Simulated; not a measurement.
## Angle-resolved view of bilayer T-TiS2

Wanted: the bands by layer, the work function or ionisation potential, and valence spectra of bilayer T-TiS2.

Main program and level: unnamed code; DFT, PBE, plane-wave PAW, default files, scalar-relativistic.

## 1. Set-up

The structure is trigonal, space group P3m1 (No. 156). Conventional cell: a = 3.426 Å, b = 3.426 Å, c = 18.052 Å, α = 90.00°, β = 90.00°, γ = 120.00°. Nearest to Ti lie 6 S at 2.42 to 2.43 Å. Nearest to Ti lie 6 S at 2.42 Å. S has 3 Ti at 2.42 Å nearest. Nearest to S lie 3 Ti at 2.43 Å. Farther neighbours and most contacts between anions are not listed.

## 2. The crystal that the slab is cut from

The crystal itself, as given and without relaxation, is the reference for what the surface changes.

input.yaml reads:

```yaml
crystal:
  lattice:
    - [3.4257416928, 0.0, 0.0]
    - [-1.7128708464, 2.9667793328, 0.0]
    - [0.0, 0.0, 18.051764491]
  atoms:
    - { symbol: Ti, position: [0.3333333333, 0.6666666667, 0.16314089] }
    - { symbol: Ti, position: [0.3333333333, 0.6666666667, 0.83708163] }
    - { symbol: Ti, position: [0.3333333333, 0.6666666667, 0.49978761] }
    - { symbol: S, position: [0.0, 0.0, 0.42209439] }
    - { symbol: S, position: [0.0, 0.0, 0.08559468] }
    - { symbol: S, position: [0.0, 0.0, 0.75928381] }
    - { symbol: S, position: [0.6666666667, 0.3333333333, 0.24087946] }
    - { symbol: S, position: [0.6666666667, 0.3333333333, 0.91468248] }
    - { symbol: S, position: [0.6666666667, 0.3333333333, 0.57745504] }
kpoints:
  mp_grid: { grid: [12, 12, 4] }
scf:
  occupations: { method: fermi_dirac, width: 0.05 }
  n_extra_bands: 12
hamiltonian:
  xc: pbe
  pseudopotentials: { kind: paw }
output:
  forces: true
  stress: true
  efg: { contact_densities: true }
  dos:
    projected: true
    de: 0.05
    e_range: [-30, 12]
    nscf_kmesh: { grid: [18, 18, 4] }
```

Command:

```
> dft run input.yaml --threads 2 --pin off --max-ram 4096MiB --backend cpu --events-out ev --progress --plain --runs-dir out
```

Numbers of over 12 decimals in the logs are rounded to 6 here.

Log:

```text
scf.n_extra_bands = 12 over 36 filled bands (N_el = 72.0): the run solves 48 bands
Engine: dft, aarch64-unknown-linux-gnu
Pseudopotentials: kind: paw
Pseudopotential: Ti, paw, valence charge 12, recommended cutoff 420 eV (normal), Ti.paw
Pseudopotential: S, paw, valence charge 6, recommended cutoff 420 eV (normal), S.paw
Functional definition: PBE
  parameter kappa = 0.804
  parameter beta = 0.066725
  exchange = pbe_x(kappa = kappa, mu = beta*pi^2/3)
  correlation = pbe_c(beta = beta)
Crystal: 9 atoms, lattice volume = 183.468 Å³
Basis set: ecut = 420 eV, 3577 PW (Γ), exchange–correlation on 48×48×250 points (8 copies of the dense FFT grid, shifted against one another)
Bands: 48, of which v1, the nominal top of the filled ones, is band 36 counted from 1 (35 counted from 0)
Symmetry: 6 space group operations
Space group: P3m1 (ITA 156), of the structure as read, at distance tolerance 5.7e-5 Å
k-points: 69 of 576 (time reversal used)
Non-local potential: Ti, projectors of the file, l = 0: 3, l = 1: 2, l = 2: 3, l = 3: 1
Non-local potential: S, projectors of the file, l = 0: 2, l = 1: 2, l = 2: 2
PAW form: soft (Blöchl's): semilocal exchange-correlation on the pseudo side does not see the compensation charge
PAW one-centre angular grid: Ti, 590 points (default); XC on 64 Gauss nodes
PAW one-centre angular grid: S, 110 points (default); XC on 64 Gauss nodes
Initial density: superposition of atomic densities (neutral atoms: chi_scale 0, normalization atom), corrected by the library's trained network
Initial wavefunctions: pseudopotential atomic-orbital guess
Functional: x = pbe(κ = 0.804, μ = 0.219515), c = pbe(β = 0.066725)
SCF iter   1: F=—  HF=-12923.080860 eV  |F-HF|=—  |Δ(HF+E_count)|=         —  Δρ=3.56e-3  dr2=4.36e-2  ethr=1.77e-3  ⟨swp⟩=7.1  Hψ=13525  notcnv=0  defer=5
preconditioner: auto → LDOS  [metal: Δε(μ)=0.049 eV  Ē_g=6.968 eV  σ=0.050 eV  W_gap=0.23  n_scr=42 (ndim 8)  ℏωp=19.0 eV  f_vac=0.028  D(μ)=0.72/eV (n_scr^D=4)  β→1.0]
SCF iter   2: F=—  HF=-12923.142109 eV  |F-HF|=—  |Δ(HF+E_count)|=   6.12e-2  Δρ=1.25e-2  dr2=5.94e-1  ethr=6.06e-5  ⟨swp⟩=2.9  Hψ=7393  notcnv=0  defer=170
SCF iter   3: F=—  HF=-12923.076721 eV  |F-HF|=—  |Δ(HF+E_count)|=   6.54e-2  Δρ=8.73e-4  dr2=3.94e-3  ethr=6.06e-5  ⟨swp⟩=3.1  Hψ=6319  notcnv=0  defer=170
SCF iter   4: F=—  HF=-12923.076253 eV  |F-HF|=—  |Δ(HF+E_count)|=   4.68e-4  Δρ=3.14e-4  dr2=8.48e-4  ethr=5.47e-6  ⟨swp⟩=2.0  Hψ=4403  notcnv=0  defer=170
SCF iter   5: F=—  HF=-12923.076153 eV  |F-HF|=—  |Δ(HF+E_count)|=   1.00e-4  Δρ=1.23e-4  dr2=6.69e-5  ethr=1.18e-6  ⟨swp⟩=2.0  Hψ=4238  notcnv=0  defer=170
SCF iter   6: F=—  HF=-12923.075890 eV  |F-HF|=—  |Δ(HF+E_count)|=   2.64e-4  Δρ=3.34e-5  dr2=1.77e-6  ethr=9.30e-8  ⟨swp⟩=2.0  Hψ=4143  notcnv=0  defer=170
SCF iter   7: F=—  HF=-12923.075891 eV  |F-HF|=—  |Δ(HF+E_count)|=   1.15e-6  Δρ=1.83e-5  dr2=1.23e-6  ethr=2.46e-9  ⟨swp⟩=2.0  Hψ=5434  notcnv=0  defer=170
SCF iter   8: F=-12923.075891 eV  HF=-12923.075891 eV  |F-HF|=1.93e-8  |Δ(HF+E_count)|=   6.25e-8  Δρ=4.93e-6  dr2=4.79e-8  ethr=1.39e-10  ⟨swp⟩=7.6  Hψ=13196  notcnv=0
SCF 1 converged in 8 iterations: F = -12923.075891 eV  dr2 = 4.79e-8
  greatest PAW one-centre occupation: 0.999 electrons in one spin orbital (limit 2), on the Ti atom at site 2 (counted from 0), in its partial waves of l = 0
NSCF: frozen V_eff on 138 k-points
SCF converged after 8 iterations
Free energy (F): -12923.075891 eV
Harris-Foulkes:  -12923.075891 eV  (|F-HF|=1.93e-8)
Internal energy: -12923.068219 eV  (E = F + TS)
E sigma→0 (E₀):  -12923.072055 eV
Entropy (-TS):   -0.007672 eV (-0.852 meV/atom)
Fermi energy:    6.947268 eV
--- Per-component energies (eV) ---
  E_band       = -705.312089
  E_kinetic    = 1455.231514
  E_local      = -5278.849372  (includes V_loc(G=0)·N_el)
  E_nonlocal   = 187.861064
  E_hartree    = 2179.329131
  E_xc         = -877.044659
  E_vxc        = -892.928016  (∫ρ·V_xc dr)
  E_paw        = -6740.241387  (= ΣΔE_a)
  E_vpaw       = -535.271516  (= ΣTr[D̂ρ^β])
  E_aug_tail   = 0.000387  (compensation charges beyond the density's cutoff)
  E_ewald      = -3849.354897
  E_smearing   = -0.007672  (= −TS)
  E_closure    = -0.000000  (closes the sum)
  Σ components = -12923.075891   (vs F -12923.075891, Δ=0.00e0)
--- Forces (eV/Å), atoms counted from 1 ---
  atom   1  Ti     0.00000000    -0.00000000     0.02637961
  atom   2  Ti    -0.00000000     0.00000000    -0.02670708
  atom   3  Ti    -0.00000000     0.00000000    -0.00312295
  atom   4  S      0.00000000    -0.00000000    -0.12819317
  atom   5  S      0.00000000    -0.00000000    -0.12271143
  atom   6  S      0.00000000    -0.00000000    -0.11779066
  atom   7  S     -0.00000000     0.00000000     0.12906852
  atom   8  S     -0.00000000     0.00000000     0.11035193
  atom   9  S     -0.00000000     0.00000000     0.13272718
  max |Σ_I F_I| component: 1.96e-6 eV/Å
--- Stress (GPa, compression-positive) ---
        0.121214      -0.000000       0.000000
       -0.000000       0.121214      -0.000000
        0.000000      -0.000000       1.542153
  P = ⅓ Tr σ = 0.5949 GPa (5.949 kbar)
--- PAW observables at the nuclei: V_zz in 10²¹ V/m², potentials from the cell's mean, atoms counted from 1 ---
  atom   1  Ti V_zz =    -1.843180   η = 0.0000   by run symmetry: allowed
            electrostatic potential = -2524.116792 V   contact ρ = 56786.547326 e/Å³
  atom   2  Ti V_zz =    -1.847785   η = 0.0000   by run symmetry: allowed
            electrostatic potential = -2524.114708 V   contact ρ = 56786.541126 e/Å³
  atom   3  Ti V_zz =    -1.843471   η = 0.0000   by run symmetry: allowed
            electrostatic potential = -2524.112722 V   contact ρ = 56786.566018 e/Å³
  atom   4  S  V_zz =    -1.775003   η = 0.0000   by run symmetry: allowed
            electrostatic potential = -1633.019113 V   contact ρ = 19769.575887 e/Å³
  atom   5  S  V_zz =    -1.583126   η = 0.0000   by run symmetry: allowed
            electrostatic potential = -1633.006086 V   contact ρ = 19769.585983 e/Å³
  atom   6  S  V_zz =    -1.789777   η = 0.0000   by run symmetry: allowed
            electrostatic potential = -1633.022262 V   contact ρ = 19769.588713 e/Å³
  atom   7  S  V_zz =    -1.781983   η = 0.0000   by run symmetry: allowed
            electrostatic potential = -1633.022673 V   contact ρ = 19769.580742 e/Å³
  atom   8  S  V_zz =    -1.581274   η = 0.0000   by run symmetry: allowed
            electrostatic potential = -1633.004922 V   contact ρ = 19769.595522 e/Å³
  atom   9  S  V_zz =    -1.779562   η = 0.0000   by run symmetry: allowed
            electrostatic potential = -1633.019469 V   contact ρ = 19769.569773 e/Å³
--- Band table (eV; the first three rows and the last of 69) ---
  k-point 0: bands = [... 32 lower, 6.9103, 6.9103, 6.9632, 6.9632, 7.3947, 7.3947, 7.3954, 7.3954, ... 8 higher]
  k-point 1: bands = [... 32 lower, 6.9235, 6.9235, 6.9579, 6.9579, 7.3935, 7.3935, 7.3971, 7.3971, ... 8 higher]
  k-point 2: bands = [... 32 lower, 6.9396, 6.9396, 6.9464, 6.9464, 7.3929, 7.3929, 7.3983, 7.3983, ... 8 higher]
  k-point 68: bands = [... 32 lower, 4.5211, 4.5212, 4.7054, 4.7055, 8.0331, 8.0345, 8.0441, 8.4640, ... 8 higher]
```

It took 93 s on 2 threads of Arm Neoverse V1, shared host; peak memory 0.84 GiB; 3.1 min of CPU time.

The column dr2 measures how far the density is from self-consistency, as an energy; F and HF (Harris–Foulkes) agree once it is small.

Numbers from this step:

| Item | Value |
| --- | --- |
| free energy | -12923.0759 eV |
| energy at zero smearing | -12923.0721 eV |
| smearing term TS | 0.007672 eV |
| Fermi energy | 6.947 eV |
| symmetry operations | 6 |
| pressure | 0.5949 GPa |
| zero of energy | Fermi level |
| share of occupied states in no projected shell | 0.0092 of the occupied states in the window |
| DOS at the Fermi level | 0.1101 states/eV/cell |

This run's widths, added to any smearing of the DOS itself: Gaussian 0.45 eV, Lorentzian 0.05 eV. Intensity against binding energy, zero at the Fermi level; values in % of the maximum within 13 eV:

| binding energy (eV) | 150 eV | 250 eV | 1486.7 eV | 5950 eV |
| --- | --- | --- | --- | --- |
| -1 | 0.157 | 0.170 | 0.0651 | 0.0252 |
| 0 | 1.98 | 2.21 | 0.839 | 0.271 |
| 1 | 23.9 | 26.6 | 10.1 | 3.37 |
| 2 | 38.3 | 42.1 | 16.2 | 5.96 |
| 3 | 69.2 | 69.9 | 22.1 | 7.42 |
| 4 | 50.0 | 54.8 | 21.3 | 8.40 |
| 5 | 14.6 | 15.8 | 6.13 | 2.70 |
| 6 | 0.293 | 0.316 | 0.130 | 0.0623 |
| 7 | 0.133 | 0.146 | 0.0712 | 0.0428 |
| 8 | 0.0916 | 0.104 | 0.0651 | 0.0486 |
| 9 | 0.0856 | 0.103 | 0.0850 | 0.0742 |
| 10 | 0.122 | 0.155 | 0.163 | 0.155 |
| 11 | 0.423 | 0.564 | 0.679 | 0.674 |
| 12 | 59.2 | 79.5 | 98.2 | 98.2 |
| 13 | 6.95 | 10.1 | 13.7 | 14.1 |
| 14 | 0.240 | 0.338 | 0.439 | 0.448 |
| 15 | 0.0628 | 0.0833 | 0.0963 | 0.0947 |

Maxima picked by a test of local sharpness, so broad peaks and shoulders can be missing; peaks within 0.45 eV of a curve's cut are left out. Valence peaks, by row:

| photon energy (eV) | binding energy (eV) | height (% of the maximum within 13 eV) | main shell | its share (%) |
| --- | --- | --- | --- | --- |
| 150 | 12 | 60.31 | S 3s | 78.96 |
| 150 | 4.1 | 52.98 | S 3p | 63.66 |
| 150 | 2.75 | 100 | Ti 3d | 53.92 |
| 150 | 1.6 | 41.94 | S 3p | 71.28 |
| 250 | 12 | 80.96 | S 3s | 86.95 |
| 250 | 4.1 | 57.9 | S 3p | 72.2 |
| 250 | 2.75 | 100 | S 3p | 55.85 |
| 250 | 1.6 | 47 | S 3p | 78.84 |
| 1487 | 12 | 100 | S 3s | 98.06 |
| 1487 | 4.1 | 22.31 | S 3p | 81.68 |
| 1487 | 2.75 | 30.91 | S 3p | 78.75 |
| 1487 | 1.6 | 18.32 | S 3p | 88.15 |
| 5950 | 12 | 100 | S 3s | 99.08 |
| 5950 | 4.1 | 8.634 | S 3p | 66.66 |
| 5950 | 2.75 | 10.24 | S 3p | 75.07 |
| 5950 | 1.6 | 6.41 | S 3p | 79.57 |

Recipe: projected DOS times atomic cross section and asymmetry factor (unpolarised light, 45° from the beam), occupied states only, Fermi edge at 20 K, a Lorentzian width of 0.05 eV growing by 0 eV per eV of binding energy, and a resolution of 0.45 eV. Curves are cut 10 eV under the photon energy, above any shell that the free atom's threshold puts out of reach, or at the lower edge of the window: 15.1 eV at 150 eV, 15.1 eV at 250 eV, 15.1 eV at 1486.7 eV and 15.1 eV at 5950 eV. Matrix elements of the solid and inelastic losses aren't modelled, nor non-dipole terms, which matter above 3 keV.

How the area divides among the shells (%):

| shell | 150 eV | 250 eV | 1486.7 eV | 5950 eV |
| --- | --- | --- | --- | --- |
| Ti 4s | 0.5 | 0.7 | 2.0 | 3.8 |
| Ti 3d | 35.3 | 24.8 | 4.5 | 0.7 |
| S 3s | 16.8 | 22.1 | 53.5 | 77.5 |
| S 3p | 47.4 | 52.3 | 39.7 | 18.0 |

Cross sections used, in Mb an electron:

| shell | 150 eV | 250 eV | 1486.7 eV | 5950 eV |
| --- | --- | --- | --- | --- |
| Ti 4s | 0.013 | 0.0059 | 2.3e-4 | 1.0e-5 |
| Ti 3d | 0.16 | 0.039 | 9.2e-5 | 3.0e-7 |
| S 3s | 0.067 | 0.029 | 9.8e-4 | 3.4e-5 |
| S 3p | 0.071 | 0.026 | 2.5e-4 | 2.5e-6 |

The DOS rests on a finite mesh, so a small value at the Fermi level is uncertain. At the Fermi level the DOS is 0.11 states/eV a cell, a small value.

## 3. Relaxation

System of this step: TiS2. The cell holds 6 atoms: 4 S and 2 Ti. Cell: a = 3.426 Å, b = 3.426 Å, c = 23.879 Å, α = 90.0°, β = 90.0°, γ = 120.0°. It derives from TiS2. How the cell was made: sheets cut from a layered crystal; 2 sheets. Regions: L1, 1 atom (1 S); L2, 1 atom (1 Ti); L3, 1 atom (1 S); rest, 3 atoms (2 S and 1 Ti). Vacuum lies along c.

The cut or typed positions aren't at rest, and spectra shift with geometry, so the relaxation comes first. A dispersion term is on, which sets the spacing of the sheets.

input.yaml reads:

```yaml
crystal:
  lattice:
    - [3.425741693, 0.0, 0.0]
    - [-1.712870846, 2.966779333, 0.0]
    - [0.0, 0.0, 23.8789473812]
  atoms:
    - { symbol: S, position: [0.666666667, 0.333333333, 0.685915804] }
    - { symbol: Ti, position: [0.333333333, 0.666666667, 0.627201567] }
    - { symbol: S, position: [0.0, 0.0, 0.568467835] }
    - { symbol: S, position: [0.666666667, 0.333333333, 0.43147481] }
    - { symbol: Ti, position: [0.333333333, 0.666666667, 0.372706794] }
    - { symbol: S, position: [0.0, 0.0, 0.314084196] }
kpoints:
  mp_grid: { grid: [12, 12, 1] }
scf:
  occupations: { method: fermi_dirac, width: 0.05 }
  n_extra_bands: 8
hamiltonian:
  xc: pbe
  pseudopotentials: { kind: paw }
  dispersion: d3bj
output:
  forces: true
  write_potential: true
  volumetric_format: []
relax:
  f_tol: 0.03
  max_steps: 45
```

Log:

```text
[...]
Crystal: 6 atoms, lattice volume = 242.692 Å³
Basis set: ecut = 420 eV, 4747 PW (Γ), exchange–correlation on 48×48×320 points (8 copies of the dense FFT grid, shifted against one another)
Bands: 32, of which v1, the nominal top of the filled ones, is band 24 counted from 1 (23 counted from 0)
Symmetry: 6 space group operations
[...]
k-points: 19 of 144 (time reversal used)
[...]
SCF iter   1: F=—  HF=-8617.253464 eV  |F-HF|=—  |Δ(HF+E_count)|=         —  Δρ=2.47e-3  dr2=3.49e-2  ethr=1.77e-3  ⟨swp⟩=8.4  Hψ=3102  notcnv=0
[...]
SCF iter   6: F=-8617.253146 eV  HF=-8617.253146 eV  |F-HF|=2.59e-7  |Δ(HF+E_count)|=   4.96e-6  Δρ=1.39e-5  dr2=6.84e-7  ethr=1.97e-8  ⟨swp⟩=11.9  Hψ=5589  notcnv=0
SCF 1 converged in 6 iterations: F = -8617.253146 eV  dr2 = 6.84e-7
[...]
relax step   1: F+E_penalty+E_count = -8617.25314554 eV  Δ(F+E_penalty+E_count) = +0.000e0 eV  max|allowed force component| = 1.349e-1 eV/Å  Δτ_max = 0.0000 Å  (6 SCF iters, dr2 threshold 2.25e-5 eV, accepted)
[...]
iter 1 solved again at ethr=1.01e-3 eV; its pass at ethr=3.10e-3 eV (dr2=4.87e-1 eV) is discarded
[...]
SCF iter   8: F=-8617.298707 eV  HF=-8617.298707 eV  |F-HF|=6.39e-8  |Δ(HF+E_count)|=   1.27e-6  Δρ=1.23e-5  dr2=2.15e-7  ethr=2.37e-9  ⟨swp⟩=11.5  Hψ=5060  notcnv=0
SCF 2 converged in 8 iterations: F = -8617.298707 eV  dr2 = 2.15e-7
  Residual-converged pass: ⟨swp⟩=1.0  Hψ=684  notcnv=0  max |occ|·‖R‖ = 7.1e-9 eV (tolerance 1.0e-8 eV)  dr2=2.15e-7  dr2_onsite=1.40e-8  max |Δocc| = 6.9e-11
relax step   2: F+E_penalty+E_count = -8617.29870716 eV  Δ(F+E_penalty+E_count) = -4.556e-2 eV  max|allowed force component| = 6.631e-2 eV/Å  Δτ_max = 0.1948 Å  (8 SCF iters, dr2 threshold 1.14e-6 eV, accepted)
[...]
SCF iter   9: F=-8617.289493 eV  HF=-8617.289493 eV  |F-HF|=4.94e-8  |Δ(HF+E_count)|=   1.28e-7  Δρ=4.13e-6  dr2=6.95e-8  ethr=2.08e-10  ⟨swp⟩=10.5  Hψ=4401  notcnv=0
SCF 3 converged in 9 iterations: F = -8617.289493 eV  dr2 = 6.95e-8
relax step   3: F+E_penalty+E_count = -8617.28949291 eV  Δ(F+E_penalty+E_count) = +9.214e-3 eV  max|allowed force component| = 1.734e-1 eV/Å  Δτ_max = 0.1929 Å  (9 SCF iters, rejected (line search))
[...]
relax step   4: F+E_penalty+E_count = -8617.30542507 eV  Δ(F+E_penalty+E_count) = -6.718e-3 eV  max|allowed force component| = 8.647e-2 eV/Å  Δτ_max = 0.0753 Å  (9 SCF iters, accepted)
[...]
relax step   5: F+E_penalty+E_count = -8617.30655528 eV  Δ(F+E_penalty+E_count) = -1.130e-3 eV  max|allowed force component| = 3.697e-2 eV/Å  Δτ_max = 0.0454 Å  (7 SCF iters, dr2 threshold 1.81e-6 eV, accepted)
SCF iter   1: F=—  HF=-8617.307398 eV  |F-HF|=—  |Δ(HF+E_count)|=         —  Δρ=9.51e-4  dr2=2.23e-3  ethr=4.48e-5  ⟨swp⟩=2.1  Hψ=1325  notcnv=0  defer=24
[...]
SCF iter   7: F=-8617.306963 eV  HF=-8617.306963 eV  |F-HF|=1.17e-8  |Δ(HF+E_count)|=   1.62e-8  Δρ=3.15e-6  dr2=2.78e-8  ethr=2.08e-10  ⟨swp⟩=8.9  Hψ=4502  notcnv=0
SCF 6 converged in 7 iterations: F = -8617.306963 eV  dr2 = 2.78e-8
relax step   6: F+E_penalty+E_count = -8617.30696309 eV  Δ(F+E_penalty+E_count) = -4.078e-4 eV  max|allowed force component| = 1.526e-3 eV/Å  Δτ_max = 0.0143 Å  (7 SCF iters, accepted)
NSCF: frozen V_eff on 19 k-points
the band table was solved once a step of the walk had ended and its energy, with any forces and stress, was formed, with the checks that follow a solve (3076 applications of the Hamiltonian). They found nothing against the state; the energy, forces and stress were not computed again (output.eigenvalues in the input reference)
SCF converged after 7 iterations
Free energy (F): -8617.306963 eV
[...]
Internal energy: -8617.302181 eV  (E = F + TS)
E sigma→0 (E₀):  -8617.304572 eV
Entropy (-TS):   -0.004782 eV (-0.797 meV/atom)
Fermi energy:    0.601597 eV
[...]
--- Forces (eV/Å), atoms counted from 1 ---
  atom   1  S      0.00000000     0.00000000     0.00081967
  atom   2  Ti     0.00000000    -0.00000000     0.00151967
  atom   3  S     -0.00000000    -0.00000000     0.00139192
  atom   4  S      0.00000000     0.00000000    -0.00138808
  atom   5  Ti     0.00000000     0.00000000    -0.00152612
  atom   6  S     -0.00000000    -0.00000000    -0.00081738
  max |Σ_I F_I| component: 3.17e-7 eV/Å
--- Band table (eV; the first three rows and the last of 19) ---
  k-point 0: bands = [... 20 lower, 0.5047, 0.5047, 0.6205, 0.6205, 1.0496, 1.0496, 1.0618, 1.0618, ... 4 higher]
  k-point 1: bands = [... 20 lower, -0.0516, 0.1075, 0.1257, 0.2422, 1.2185, 1.2323, 1.4064, 1.4338, ... 4 higher]
  k-point 2: bands = [... 20 lower, -0.5782, -0.3600, -0.2293, 0.1187, 1.1693, 1.2014, 1.8206, 1.8550, ... 4 higher]
  k-point 18: bands = [... 20 lower, -1.8980, -1.8029, -1.6296, -1.6296, 1.6908, 1.7061, 2.1310, 2.1310, ... 4 higher]
--- Relaxed structure (6 steps of the walk, 5 accepted, 0 SCFs on fresh bases) ---
  F+E_penalty+E_count = -8617.30696309 eV   max|allowed force component| = 1.526e-3 eV/Å
  atoms:
    - { symbol: S, position: [0.666667, 0.333333, 0.674603] }
    - { symbol: Ti, position: [0.333333, 0.666667, 0.615573] }
    - { symbol: S, position: [0, 0, 0.556912] }
    - { symbol: S, position: [0.666667, 0.333333, 0.443038] }
    - { symbol: Ti, position: [0.333333, 0.666667, 0.384377] }
    - { symbol: S, position: [0, 0, 0.325347] }
```

It took 38 s on 2 threads; peak memory 0.49 GiB; 76 s of CPU time.

Relaxation path:

| step | energy less that of the first step (eV) | largest force component (eV/Å) |
| --- | --- | --- |
| 1 | 0.0000 | 0.1349 |
| 2 | -0.0456 | 0.0663 |
| 3 | -0.0363 | 0.1734 |
| 4 | -0.0523 | 0.0865 |
| 5 | -0.0534 | 0.0370 |
| 6 | -0.0538 | 0.0015 |

Relaxation step 3 was tried and not accepted.

The run keeps the 6 symmetry operations that it works with, so distortions that break them were not tested.

The atoms that moved most (Å):

| atom | dx | dy | dz | length |
| --- | --- | --- | --- | --- |
| Ti5 | 0.000 | 0.000 | 0.279 | 0.279 |
| Ti2 | 0.000 | 0.000 | -0.278 | 0.278 |
| S4 | 0.000 | 0.000 | 0.276 | 0.276 |
| S3 | 0.000 | 0.000 | -0.276 | 0.276 |
| S1 | 0.000 | 0.000 | -0.270 | 0.270 |
| S6 | 0.000 | 0.000 | 0.269 | 0.269 |

The relaxed structure:

```cif
data_structure
_symmetry_space_group_name_H-M 'P 1'
_symmetry_Int_Tables_number 1
_cell_length_a 3.4257
_cell_length_b 3.4257
_cell_length_c 23.8789
_cell_angle_alpha 90.000
_cell_angle_beta 90.000
_cell_angle_gamma 120.000
_cell_volume 242.69
loop_
_atom_site_label
_atom_site_type_symbol
_atom_site_fract_x
_atom_site_fract_y
_atom_site_fract_z
_atom_site_occupancy
S1 S 0.66667 0.33333 0.67460 1
Ti2 Ti 0.33333 0.66667 0.61557 1
S3 S 0.00000 0.00000 0.55691 1
S4 S 0.66667 0.33333 0.44304 1
Ti5 Ti 0.33333 0.66667 0.38438 1
S6 S 0.00000 0.00000 0.32535 1
```

Numbers from this step:

| Quantity | Value |
| --- | --- |
| free energy | -8617.3070 eV |
| energy at zero smearing | -8617.3046 eV |
| smearing term TS | 0.004782 eV |
| Fermi energy | 0.6016 eV |
| work function, upper face | 5.855 eV |
| work function, lower face | 5.855 eV |

The relaxation ends 9.0 meV an atom lower, with a largest force component of 0.0015 eV/Å.

[end of part 1 of 3]

[Logs are printed without paths, hosts, clocks, repeated set-up lines and the standing remarks that a program may print on its own settings, such as how far it seeks lower states.]

[Hosts, paths, dates, database ids (printed as entryN), source tags and the programs' standing remarks are cut or masked in the printed files.]

[Maps of the electrostatic potential energy from the program leave out the sawtooth potential of an applied field or a dipole correction, so their vacuum need not be flat; work functions include it.]
